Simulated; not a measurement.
Consider Cs2CoO2, space group I4/mmm.

It takes space group I4/mmm (No. 139, tetragonal). The conventional cell has a = 4.346 Å, b = 4.346 Å, c = 13.685 Å, α = 90.00°, β = 90.00°, γ = 90.00°. Nearest to Cs lie 5 O at 3.02 to 3.10 Å. Co has 2 O at 1.71 Å nearest. Nearest to O lie 1 Co at 1.71 Å and 5 Cs at 3.02 to 3.10 Å. Relaxed from a cell built as: invented: Cs2NiO2 (I4/mmm) with Co for Ni. Farther neighbours and most contacts between anions are not listed.

```cif
data_structure
_symmetry_space_group_name_H-M 'P 1'
_symmetry_Int_Tables_number 1
_cell_length_a 7.5010
_cell_length_b 7.5010
_cell_length_c 15.0019
_cell_angle_alpha 146.322
_cell_angle_beta 146.322
_cell_angle_gamma 48.368
_cell_volume 258.46
loop_
_atom_site_label
_atom_site_type_symbol
_atom_site_fract_x
_atom_site_fract_y
_atom_site_fract_z
_atom_site_occupancy
Cs1 Cs 0.34567 0.34567 0.00000 1
Cs2 Cs 0.34567 0.34567 0.50000 1
Cs3 Cs 0.65433 0.65433 0.00000 1
Cs4 Cs 0.65433 0.65433 0.50000 1
Co5 Co 0.00000 0.00000 0.00000 1
Co6 Co 0.00000 0.00000 0.50000 1
O7 O 0.12528 0.12528 0.00000 1
O8 O 0.12528 0.12528 0.50000 1
O9 O 0.87472 0.87472 0.00000 1
O10 O 0.87472 0.87472 0.50000 1
```

Computed with an electronic-structure code: PBEsol with U = 2.1 eV on Co d; plane-wave spin-polarised DFT, collinear, default PAW files, self-consistent single point. Run with cutoff 420 eV, 8×8×4 k-mesh, Fermi-Dirac occupations, smearing width 0.02 eV, search for lower states off, initial order antiferro q=(0,0,1/2) +-, supercell matrix ([1, 0, 0], [0, 1, 0], [0, 0, 2]), start orbitals matrices of the lowest run, starting moments 0 0 0 0 3 -3 0 0 0 0 μB. Functional: PBEsol with U = 2.1 eV on Co d. The program's own search for lower states was off in the run that this rests on. The compound is invented; its stability against other structures was not tested.

**Question.** Predict the site moment.

Opposed moments of equal size cancel, so the cell has no net moment. Symmetry leaves 3 kinds of site among the 10 atoms, and equivalent atoms carry values of equal size. Of the site moment by atom, the largest in size is 2.13 μB, on Co5.

Site moment by atom:

| atom | site moment (μB) |
| --- | --- |
| Cs1 | 0.00 |
| Cs2 | 0.00 |
| Cs3 | 0.00 |
| Cs4 | 0.00 |
| Co5 | 2.13 |
| Co6 | -2.13 |
| O7 | 0.24 |
| O8 | -0.24 |
| O9 | 0.24 |
| O10 | -0.24 |

Run time: 89 s on 2 threads of Arm Neoverse V2, shared host (SCF, PBEsol+U, spin-polarised, Cs2CoO2, 10 atoms, k-mesh 8×8×4, cutoff 420 eV).

[Logs and program files are shortened in this print: banners, set-up blocks, solver, clock and traceback lines can be left out without a mark of their own.]

[Logs are printed without paths, hosts, clocks, repeated set-up lines and the standing remarks that a program may print on its own settings, such as how far it seeks lower states.]

[Hosts, paths, dates, database ids (printed as entryN), source tags and the programs' standing remarks are cut or masked in the printed files.]

[Where a cell is said to come from a database of computed structures, the database is the Materials Project.]
